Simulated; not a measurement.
# GeI2: band edges against volume, part 3 of 5

How does the volume move the gap of GeI2? The cell was relaxed beforehand at this level; its volume lies 5.0 % over that of the starting entry.

DFT PBEsol, scalar-relativistic, plane waves, PAW.

So far, gap on the ground-state mesh (eV): step 2 (tighter thresholds) 1.86; step 3 (another volume, V/V0 1.06) 1.90.

The database entry behind the starting cell has ideal inner coordinates that were not refined, so it need not match the best structure at ambient conditions.

**5. Effective masses, V/V0 1.06**

Central differences along 13 directions give the curvature at each extremum. Two step lengths are used, which the caption names.

Contents of input.yaml:

```yaml
crystal:
  lattice:
    - [4.2162519438, 0.0, 0.0]
    - [-2.1081259719, 3.6513812921, 0.0]
    - [0.0, 0.0, 7.2491792535]
  atoms:
    - { symbol: Ge, position: [0.0, 0.0, 0.0] }
    - { symbol: I, position: [0.3333333333, 0.6666666667, 0.2382862889] }
    - { symbol: I, position: [0.6666666667, 0.3333333333, 0.7617137111] }
kpoints:
  mp_grid: { grid: [9, 9, 4] }
hamiltonian:
  xc: pbesol
scf:
  occupations: { method: gaussian, width: 0.01 }
  n_extra_bands: 9
output:
  eigenvalues: true
  eigenstates:
    kpoints:
      - [0.0, 0.0, -0.5]
      - [0.005368299, -0.002684149, -0.5]
      - [0.0, 0.004649083, -0.5]
      - [0.0, 0.0, -0.490770058]
      - [0.00379596, 0.001389418, -0.5]
      - [0.00379596, -0.005185378, -0.5]
      - [0.00379596, -0.00189798, -0.493473446]
      - [0.00379596, -0.00189798, -0.506526554]
      [... 151 more points cut here ...]
checkpoint:
  read: start.run
  write: ck
  compress: false
  write_wavefunctions: false
  write_every: 100000
```

Started as:

```
> dft run input.yaml --threads 4 --pin off --max-ram 8192MiB --backend cpu --events-out ev --progress --plain --runs-dir out
```

Numbers of over 12 decimals in the logs are rounded to 6 here.

What it wrote:

```text
[...]
Crystal: 3 atoms, lattice volume = 111.602 Å³
Basis set: ecut = 420 eV, 2119 PW (Γ)
Bands: 33, of which v1, the nominal top of the filled ones, is band 24 counted from 1 (23 counted from 0)
Symmetry: 12 space group operations
[...]
k-points: 43 of 324
[...]
SCF iter   3: F=-19119.070978 eV  HF=-19119.070978 eV  |F-HF|=4.55e-10  |Δ(HF+E_count)|=  7.06e-10  Δρ=7.10e-7  dr2=3.04e-10  ethr=1.78e-12  ⟨swp⟩=1.0  Hψ=3237  notcnv=0
SCF 1 converged in 3 iterations: F = -19119.070978 eV  dr2 = 3.04e-10
[...]
SCF converged after 3 iterations
Free energy (F): -19119.070978 eV
[...]
Internal energy: -19119.070978 eV  (E = F + TS)
E sigma→0 (E₀):  -19119.070978 eV
Fermi energy:    6.046891 eV
[...]
--- Band table (eV; the first three rows and the last of 43) ---
  k-point 0: bands = [... 20 lower, 3.9167, 4.0580, 4.1101, 4.1101, 7.1863, 7.7890, 7.7890, 11.1290, ... 5 higher]
  k-point 1: bands = [... 20 lower, 3.8927, 4.1446, 4.1446, 4.6433, 7.0914, 7.7447, 7.7447, 11.5863, ... 5 higher]
  k-point 2: bands = [... 20 lower, 3.8739, 4.1740, 4.1740, 4.9094, 6.9976, 7.7013, 7.7013, 11.6545, ... 5 higher]
  k-point 42: bands = [... 20 lower, 1.7797, 3.8096, 3.8096, 4.9127, 8.2641, 8.2641, 8.9155, 12.2462, ... 5 higher]
```

Run time: 7.2 s. Hardware: 4 threads of Arm Neoverse V1, shared host; peak memory 0.54 GiB; 28 s of CPU time.

Numbers from this step:

| Item | Value |
| --- | --- |
| gap | 1.883 eV |
| least direct gap at the extrema | 2.088 eV |

Principal masses from central differences at 0.008 and 0.03 1/Å; none where several bands meet, where no mass tensor could be fitted or where the gap at the point is too small for a parabola. Band extrema:

```csv
band,point,k1,k2,k3,valleys in the zone,degeneracy,E - E_VBM (eV),direct gap there (eV),m1 (m_e),m2 (m_e),m3 (m_e),DOS mass of one valley (m_e),conductivity mass (m_e),non-parabolicity (1/eV)
conduction,A,0,0,-0.5,1,1,1.883,2.088,0.198,0.198,1.54,0.393,0.28,-
conduction,M,0,-0.5,0,3,1,2.571,3.362,0.196,0.631,3.81,0.778,0.431,-
valence,"(0.08,0.08,-0.5)",0.0798,0.0798,-0.5,6,1,0,2.421,-,-,-,-,-,-
```

Cartesian directions of the cell. Directional masses, by row:

```csv
band,point,branch from the edge,offset from the edge (eV),m along 100 (m_e),m along 010 (m_e),m along 001 (m_e),m along 110 (m_e),m along 101 (m_e),m along 011 (m_e),m along 111 (m_e)
conduction,A,1,0,0.198,0.198,1.55,0.198,0.352,0.352,0.28
conduction,M,1,0,0.196,3.06,0.659,0.368,0.302,1.57,0.47
valence,"(0.08,0.08,-0.5)",1,0,0.999,0.823,2.77,0.774,0.831,2.05,0.881
```

At V/V0 = 1.06 the gap is 1.88 eV, from k = (0.08, 0.08, -0.5) to A.

**6. Another volume, V/V0 1.03**

The next volume of the series.

The cell differs from the one that the last finished run ended in (a 4.216 → 4.237 Å, b 4.216 → 4.237 Å, c 7.249 → 6.976 Å).

Contents of input.yaml:

```yaml
crystal:
  lattice:
    - [4.2367515464, 0.0, 0.0]
    - [-2.1183757732, 3.6691344687, 0.0]
    - [0.0, 0.0, 6.976013524]
  atoms:
    - { symbol: Ge, position: [0.0, 0.0, 0.0] }
    - { symbol: I, position: [0.3333333333, 0.6666666667, 0.250647837] }
    - { symbol: I, position: [0.6666666667, 0.3333333333, 0.749352163] }
kpoints:
  mp_grid: { grid: [9, 9, 4] }
hamiltonian:
  xc: pbesol
scf:
  occupations: { method: gaussian, width: 0.02 }
output:
  forces: true
  stress: true
  eigenvalues: true
  write_density: true
  write_potential: true
  elf: true
  volumetric_format: npy
relax:
  adjacent_minimum: "off"
  f_tol: 0.001
  max_steps: 60
  cell: { stress_tol: 0.02, fix: [volume] }
```

What it wrote:

```text
[...]
Crystal: 3 atoms, lattice volume = 108.444 Å³
Basis set: ecut = 420 eV, 2105 PW (Γ), exchange–correlation on 60×60×96 points (8 copies of the dense FFT grid, shifted against one another)
Bands: 29, of which v1, the nominal top of the filled ones, is band 24 counted from 1 (23 counted from 0)
Symmetry: 12 space group operations
[...]
k-points: 43 of 324
[...]
--- Relaxed structure (5 steps of the walk, 5 accepted, 1 SCFs on fresh bases) ---
[...]
cell:  # Å, volume = 108.4436 Å³
    - [4.210256, 0, 1.9734335489763843e-18]
    - [-2.105128, 3.646189, -9.867167744881925e-19]
    - [3.249352475738725e-18, 0, 7.064091]
  atoms:
    - { symbol: Ge, position: [0, 0, 0] }
    - { symbol: I, position: [0.333333, 0.666667, 0.244674] }
    - { symbol: I, position: [0.666667, 0.333333, 0.755326] }
[key lines of the parts left out:]
SCF converged after 8 iterations
Free energy (F): -19119.076784 eV
Fermi energy:    6.383074 eV
P = ⅓ Tr σ = -0.2381 GPa (-2.381 kbar)
```

Run time: 14 s. Hardware: 4 threads; peak memory 0.5 GiB.

Step by step:

```csv
step,energy less that of the first step (eV),largest force component (eV/Å),pressure (GPa),volume (Å³)
1,0.0000,0.1449,-0.87,108.44
2,-0.0047,0.0615,-0.14,108.44
3,-0.0060,0.0030,-0.30,108.44
4,-0.0062,0.0053,-0.28,108.44
5,-0.0063,0.0005,-0.24,108.44
6*,-0.0063,0.0005,-0.24,108.44
```

Relaxation steps marked * repeat the geometry before them on a plane-wave basis chosen anew for their cell, so energy and pressure can jump there.

Forces are held to the 12 operations that the run works with; a distortion that breaks them can't arise in this run.

```csv
"conventional cell, symmetrised",before,after,change
a (Å),4.237,4.210,-0.6 %
b (Å),4.237,4.210,-0.6 %
c (Å),6.976,7.064,+1.3 %
volume (Å³/atom),36.15,36.15,+0.0 %
```

The atoms that moved most (Å, as changes of fractional coordinates times the final cell):

```csv
atom,dx,dy,dz,length
I3,0.000,0.000,0.042,0.042
I2,0.000,0.000,-0.042,0.042
```

The relaxed structure:

```cif
data_structure
_symmetry_space_group_name_H-M 'P 1'
_symmetry_Int_Tables_number 1
_cell_length_a 4.2103
_cell_length_b 4.2103
_cell_length_c 7.0641
_cell_angle_alpha 90.000
_cell_angle_beta 90.000
_cell_angle_gamma 120.000
_cell_volume 108.44
loop_
_atom_site_label
_atom_site_type_symbol
_atom_site_fract_x
_atom_site_fract_y
_atom_site_fract_z
_atom_site_occupancy
Ge1 Ge 0.00000 0.00000 0.00000 1
I2 I 0.33333 0.66667 0.24467 1
I3 I 0.66667 0.33333 0.75533 1
```

The relaxation ends with a largest force component of 5.2e-4 eV/Å.

**7. Band mesh and path, band mesh 12×12×6, V/V0 1.03**

Contents of input.yaml:

```yaml
crystal:
  lattice:
    - [4.2102559718, 0.0, 0.0]
    - [-2.1051279859, 3.646188628, 0.0]
    - [0.0, 0.0, 7.0640913399]
  atoms:
    - { symbol: Ge, position: [0.0, 0.0, 0.0] }
    - { symbol: I, position: [0.3333333333, 0.6666666667, 0.2446735903] }
    - { symbol: I, position: [0.6666666667, 0.3333333333, 0.7553264097] }
kpoints:
  mp_grid: { grid: [9, 9, 4] }
  band_path:
    path:
      - [[0.0, 0.0, 0.0], [0.5, 0.0, 0.0], [0.33333333, 0.33333333, 0.0], [0.0, 0.0, 0.0], [0.0, 0.0, 0.5], [0.5, 0.0, 0.5], [0.33333333, 0.33333333, 0.5], [0.0, 0.0, 0.5]]
      - [[0.5, 0.0, 0.5], [0.5, 0.0, 0.0]]
      - [[0.33333333, 0.33333333, 0.5], [0.33333333, 0.33333333, 0.0]]
    npoints: 8
hamiltonian:
  xc: pbesol
scf:
  occupations: { method: gaussian, width: 0.01 }
  n_extra_bands: 9
output:
  eigenvalues: true
  boltztrap: { nscf_kmesh: [12, 12, 6] }
checkpoint:
  read: start.run
  write: ck
  compress: false
  write_wavefunctions: false
  write_every: 100000
```

What it wrote:

```text
[...]
Crystal: 3 atoms, lattice volume = 108.444 Å³
Basis set: ecut = 420 eV, 2081 PW (Γ)
Bands: 33, of which v1, the nominal top of the filled ones, is band 24 counted from 1 (23 counted from 0)
Symmetry: 12 space group operations
[...]
k-points: 43 of 324
[...]
--- Band table (eV; the first three rows and the last of 43) ---
  k-point 0: bands = [... 20 lower, 4.3167, 4.3224, 4.4153, 4.4153, 7.5396, 8.1290, 8.1290, 11.6319, ... 5 higher]
  k-point 1: bands = [... 20 lower, 4.2094, 4.4663, 4.4663, 5.0322, 7.4303, 8.0682, 8.0682, 12.0502, ... 5 higher]
  k-point 2: bands = [... 20 lower, 4.1841, 4.5068, 4.5068, 5.3234, 7.3211, 8.0088, 8.0088, 11.8878, ... 5 higher]
  k-point 42: bands = [... 20 lower, 2.0548, 4.1883, 4.1883, 5.2806, 8.5243, 8.5243, 9.1897, 12.5720, ... 5 higher]
[key lines of the parts left out:]
SCF converged after 3 iterations
Free energy (F): -19119.076789 eV
Fermi energy:    6.382934 eV
```

Elapsed: 6.4 s, on 4 threads; peak memory 0.46 GiB.

Electronic bands along the path, in eV, zero at the Fermi level of the run; v1 is the highest filled band, c1 the lowest empty one:

```csv
point,v4,v3,v2,v1,c1,c2,c3,c4
Γ,-2.07,-2.06,-1.97,-1.97,1.16,1.75,1.75,5.25
halfway,-3.02,-2.08,-1.84,-1.20,1.53,2.21,2.57,4.64
M,-3.49,-2.81,-2.02,-1.67,1.59,2.40,3.46,3.77
halfway,-3.83,-2.74,-2.65,-1.48,2.50,2.50,3.40,4.45
K,-4.12,-2.85,-2.85,-1.58,3.09,3.09,3.33,5.49
halfway,-2.79,-2.61,-1.97,-1.12,2.08,2.23,2.52,5.16
Γ,-2.07,-2.06,-1.97,-1.97,1.16,1.75,1.75,5.25
halfway,-2.17,-1.92,-1.92,-1.35,1.05,1.69,1.69,5.67
A,-2.20,-1.88,-1.88,-1.06,0.94,1.63,1.63,5.50
halfway,-2.93,-2.81,-2.00,-1.33,1.92,2.34,2.79,4.65
L,-3.34,-2.48,-2.24,-2.08,2.12,2.23,2.76,4.10
halfway,-3.73,-2.30,-2.22,-1.46,2.27,2.28,2.63,4.76
H,-4.33,-2.19,-2.19,-1.10,2.14,2.14,2.81,6.19
halfway,-3.13,-2.42,-2.40,-1.05,1.81,2.69,2.78,4.78
A,-2.20,-1.88,-1.88,-1.06,0.94,1.63,1.63,5.50
jump to L,-3.34,-2.48,-2.24,-2.08,2.12,2.23,2.76,4.10
halfway,-3.44,-2.50,-2.13,-1.98,1.86,2.58,2.78,4.00
M,-3.49,-2.81,-2.02,-1.67,1.59,2.40,3.46,3.77
jump to H,-4.33,-2.19,-2.19,-1.10,2.14,2.14,2.81,6.19
halfway,-4.23,-2.52,-2.52,-1.35,2.60,2.60,3.07,5.74
K,-4.12,-2.85,-2.85,-1.58,3.09,3.09,3.33,5.49
```

The path shows an indirect gap of 1.87 eV (valence top between H and A, conduction bottom at A). The least direct gap is 2.00 eV.

**8. Curvature at the band edges, V/V0 1.03**

input.yaml, the sections that differ from step 7:

```yaml
kpoints:
  mp_grid: { grid: [9, 9, 4] }
output:
  eigenvalues: true
  eigenstates:
    kpoints:
      - [0.0, 0.0, -0.5]
      - [0.005360664, -0.002680332, -0.5]
      - [0.0, 0.004642472, -0.5]
      - [0.0, 0.0, -0.49100572]
      - [0.003790562, 0.001387442, -0.5]
      - [0.003790562, -0.005178004, -0.5]
      - [0.003790562, -0.001895281, -0.493640083]
      - [0.003790562, -0.001895281, -0.506359917]
      [... 204 more points cut here ...]
# crystal, hamiltonian, scf, checkpoint: as in step 7
```

What it wrote:

```text
[...]
Crystal: 3 atoms, lattice volume = 108.444 Å³
Basis set: ecut = 420 eV, 2081 PW (Γ)
Bands: 33, of which v1, the nominal top of the filled ones, is band 24 counted from 1 (23 counted from 0)
Symmetry: 12 space group operations
[...]
k-points: 43 of 324
[...]
--- Band table (eV; the first three rows and the last of 43) ---
  k-point 0: bands = [... 20 lower, 4.3167, 4.3224, 4.4153, 4.4153, 7.5396, 8.1290, 8.1290, 11.6319, ... 5 higher]
  k-point 1: bands = [... 20 lower, 4.2094, 4.4663, 4.4663, 5.0322, 7.4303, 8.0682, 8.0682, 12.0502, ... 5 higher]
  k-point 2: bands = [... 20 lower, 4.1841, 4.5068, 4.5068, 5.3234, 7.3211, 8.0088, 8.0088, 11.8878, ... 5 higher]
  k-point 42: bands = [... 20 lower, 2.0548, 4.1883, 4.1883, 5.2806, 8.5243, 8.5243, 9.1897, 12.5720, ... 5 higher]
[key lines of the parts left out:]
SCF converged after 3 iterations
Free energy (F): -19119.076789 eV
Fermi energy:    6.382934 eV
```

It took 8.4 s on 4 threads; peak memory 0.61 GiB; 32 s of CPU time.

Principal masses from central differences at 0.008 and 0.03 1/Å; none where several bands meet, where no mass tensor could be fitted or where the gap at the point is too small for a parabola. Band extrema:

```csv
band,point,k1,k2,k3,valleys in the zone,degeneracy,E - E_VBM (eV),direct gap there (eV),m1 (m_e),m2 (m_e),m3 (m_e),DOS mass of one valley (m_e),conductivity mass (m_e),non-parabolicity (1/eV)
conduction,A,0,0,-0.5,1,1,1.856,1.998,0.196,0.196,1.38,0.375,0.274,-
conduction,M,0,-0.5,0,3,1,2.512,3.262,0.188,0.562,3.53,0.72,0.406,-
valence,"(0,0.15,-0.33)",0,0.1451,-0.3328,6,1,0,2.284,0.345,3.67,5.37,1.89,0.894,-
valence,H,0.3333,0.3333,-0.5,2,1,-0.1844,3.244,0.618,1.5,1.5,1.12,1.02,-
```

At V/V0 = 1.03 the gap is 1.86 eV, from k = (0, 0.15, -0.33) to A, against 1.88 eV (k = (0.08, 0.08, -0.5) to A) at 1.06.

**9. Another volume, V/V0 0.97**

The next volume of the series.

The cell differs from the one that the last finished run ended in (a 4.210 → 4.153 Å, b 4.210 → 4.153 Å, c 7.064 → 6.838 Å).

Contents of input.yaml:

```yaml
crystal:
  lattice:
    - [4.1528333144, 0.0, 0.0]
    - [-2.0764166572, 3.5964591479, 0.0]
    - [0.0, 0.0, 6.8378381519]
  atoms:
    - { symbol: Ge, position: [0.0, 0.0, 0.0] }
    - { symbol: I, position: [0.3333333333, 0.6666666667, 0.250647837] }
    - { symbol: I, position: [0.6666666667, 0.3333333333, 0.749352163] }
kpoints:
  mp_grid: { grid: [9, 9, 4] }
hamiltonian:
  xc: pbesol
scf:
  occupations: { method: gaussian, width: 0.02 }
output:
  forces: true
  stress: true
  eigenvalues: true
relax:
  adjacent_minimum: "off"
  f_tol: 0.001
  max_steps: 60
  cell: { stress_tol: 0.02, fix: [volume] }
```

What it wrote:

```text
[...]
Crystal: 3 atoms, lattice volume = 102.127 Å³
Basis set: ecut = 420 eV, 1973 PW (Γ), exchange–correlation on 60×60×96 points (8 copies of the dense FFT grid, shifted against one another)
Bands: 29, of which v1, the nominal top of the filled ones, is band 24 counted from 1 (23 counted from 0)
Symmetry: 12 space group operations
[...]
k-points: 43 of 324
[...]
--- Relaxed structure (5 steps of the walk, 5 accepted, 1 SCFs on fresh bases) ---
[...]
cell:  # Å, volume = 102.1265 Å³
    - [4.173934, 0, -2.330818682697759e-18]
    - [-2.086967, 3.614733, 1.1654093413488819e-18]
    - [-3.837804146524371e-18, 0, 6.768878]
  atoms:
    - { symbol: Ge, position: [0, 0, -5.087107785800853e-19] }
    - { symbol: I, position: [0.333333, 0.666667, 0.256170] }
    - { symbol: I, position: [0.666667, 0.333333, 0.743830] }
[key lines of the parts left out:]
SCF converged after 8 iterations
Free energy (F): -19119.075613 eV
Fermi energy:    7.176793 eV
P = ⅓ Tr σ = 0.4076 GPa (4.076 kbar)
```

Run time: 12 s. Hardware: 4 threads; peak memory 0.48 GiB; 44 s of CPU time.

Step by step:

```csv
step,energy less that of the first step (eV),largest force component (eV/Å),pressure (GPa),volume (Å³)
1,0.0000,0.1601,1.03,102.13
2,-0.0039,0.0972,0.15,102.13
3,-0.0061,0.0048,0.42,102.13
4,-0.0062,0.0014,0.42,102.13
5,-0.0062,0.0005,0.41,102.13
6*,-0.0062,0.0005,0.41,102.13
```

Relaxation steps marked * repeat the geometry before them on a plane-wave basis chosen anew for their cell, so energy and pressure can jump there.

Forces are held to the 12 operations that the run works with; a distortion that breaks them can't arise in this run.

```csv
"conventional cell, symmetrised",before,after,change
a (Å),4.153,4.174,+0.5 %
b (Å),4.153,4.174,+0.5 %
c (Å),6.838,6.769,-1.0 %
volume (Å³/atom),34.04,34.04,+0.0 %
```

The atoms that moved most (Å, as changes of fractional coordinates times the final cell):

```csv
atom,dx,dy,dz,length
I2,0.000,0.000,0.037,0.037
I3,0.000,0.000,-0.037,0.037
```

The relaxed structure:

```xyz
3
Lattice="4.1739 0.0000 0.0000 -2.0870 3.6147 0.0000 0.0000 0.0000 6.7689" Properties=species:S:1:pos:R:3 pbc="T T T"
Ge    0.0000    0.0000    0.0000
I     0.0000    2.4098    1.7340
I     2.0870    1.2049    5.0349
```

The relaxation ends with a largest force component of 5.2e-4 eV/Å.

**10. Bands over the whole zone, band mesh 12×12×6, V/V0 0.97**

Contents of input.yaml:

```yaml
crystal:
  lattice:
    - [4.1739339537, 0.0, 0.0]
    - [-2.0869669769, 3.6147328377, 0.0]
    - [0.0, 0.0, 6.7688777612]
  atoms:
    - { symbol: Ge, position: [0.0, 0.0, 0.0] }
    - { symbol: I, position: [0.3333333333, 0.6666666667, 0.2561698139] }
    - { symbol: I, position: [0.6666666667, 0.3333333333, 0.7438301861] }
kpoints:
  mp_grid: { grid: [9, 9, 4] }
  band_path:
    path:
      - [[0.0, 0.0, 0.0], [0.5, 0.0, 0.0], [0.33333333, 0.33333333, 0.0], [0.0, 0.0, 0.0], [0.0, 0.0, 0.5], [0.5, 0.0, 0.5], [0.33333333, 0.33333333, 0.5], [0.0, 0.0, 0.5]]
      - [[0.5, 0.0, 0.5], [0.5, 0.0, 0.0]]
      - [[0.33333333, 0.33333333, 0.5], [0.33333333, 0.33333333, 0.0]]
    npoints: 8
hamiltonian:
  xc: pbesol
scf:
  occupations: { method: gaussian, width: 0.01 }
  n_extra_bands: 9
output:
  eigenvalues: true
  boltztrap: { nscf_kmesh: [12, 12, 6] }
checkpoint:
  read: start.run
  write: ck
  compress: false
  write_wavefunctions: false
  write_every: 100000
```

What it wrote:

```text
[...]
Crystal: 3 atoms, lattice volume = 102.127 Å³
Basis set: ecut = 420 eV, 1985 PW (Γ)
Bands: 33, of which v1, the nominal top of the filled ones, is band 24 counted from 1 (23 counted from 0)
Symmetry: 12 space group operations
[...]
k-points: 43 of 324
[...]
--- Band table (eV; the first three rows and the last of 43) ---
  k-point 0: bands = [... 20 lower, 4.9911, 5.1006, 5.1006, 5.1585, 8.3704, 8.9123, 8.9123, 12.6904, ... 5 higher]
  k-point 1: bands = [... 20 lower, 4.9194, 5.1981, 5.1981, 5.9165, 8.2315, 8.8116, 8.8116, 12.6842, ... 5 higher]
  k-point 2: bands = [... 20 lower, 4.8807, 5.2634, 5.2634, 6.2664, 8.0872, 8.7144, 8.7144, 12.3991, ... 5 higher]
  k-point 42: bands = [... 20 lower, 2.6075, 4.9993, 4.9993, 6.0993, 9.1264, 9.1264, 9.8182, 13.3457, ... 5 higher]
[key lines of the parts left out:]
SCF converged after 3 iterations
Free energy (F): -19119.075614 eV
Fermi energy:    7.176796 eV
```

The job ended after 6.2 s (4 threads; peak memory 0.45 GiB; 23 s of CPU time).

The electronic bands at the labelled points (eV, zero at the Fermi level of the run; v1 is the highest filled band, c1 the lowest empty one):

```csv
point,v4,v3,v2,v1,c1,c2,c3,c4
Γ,-2.19,-2.08,-2.08,-2.02,1.19,1.74,1.74,5.51
halfway,-3.15,-2.08,-1.88,-1.21,1.49,2.12,2.52,4.44
M,-3.63,-3.14,-2.05,-1.59,1.48,2.24,3.52,3.57
halfway,-4.06,-3.04,-2.82,-1.59,2.46,2.48,3.51,4.27
K,-4.24,-3.16,-3.16,-1.83,3.18,3.18,3.40,5.43
halfway,-2.85,-2.74,-2.01,-1.20,2.08,2.18,2.46,5.03
Γ,-2.19,-2.08,-2.08,-2.02,1.19,1.74,1.74,5.51
halfway,-2.26,-1.98,-1.98,-1.26,1.05,1.64,1.64,5.51
A,-2.30,-1.91,-1.91,-0.91,0.91,1.54,1.54,5.22
halfway,-2.99,-2.93,-2.15,-1.44,1.97,2.32,2.79,4.57
L,-3.39,-2.73,-2.42,-2.08,1.95,2.19,2.78,4.04
halfway,-3.92,-2.33,-2.25,-1.51,2.03,2.22,2.59,4.74
H,-4.57,-2.18,-2.18,-1.08,1.95,1.95,2.64,6.17
halfway,-3.35,-2.56,-2.51,-1.08,1.74,2.71,2.81,4.72
A,-2.30,-1.91,-1.91,-0.91,0.91,1.54,1.54,5.22
jump to L,-3.39,-2.73,-2.42,-2.08,1.95,2.19,2.78,4.04
halfway,-3.55,-2.66,-2.23,-2.03,1.82,2.51,2.70,3.85
M,-3.63,-3.14,-2.05,-1.59,1.48,2.24,3.52,3.57
jump to H,-4.57,-2.18,-2.18,-1.08,1.95,1.95,2.64,6.17
halfway,-4.42,-2.65,-2.65,-1.46,2.55,2.55,3.03,5.71
K,-4.24,-3.16,-3.16,-1.83,3.18,3.18,3.40,5.43
```

On this path the gap is indirect, 1.80 eV, with the valence top between H and A and the conduction bottom at A. The least direct gap is 1.82 eV.

[end of part 3 of 5]

[Launcher and loader lines and one remark on files are left out of these logs.]

[Logs are printed without paths, hosts, clocks, repeated set-up lines and the standing remarks that a program may print on its own settings, such as how far it seeks lower states.]

[Hosts, paths, dates, database ids (printed as entryN), source tags and the programs' standing remarks are cut or masked in the printed files.]
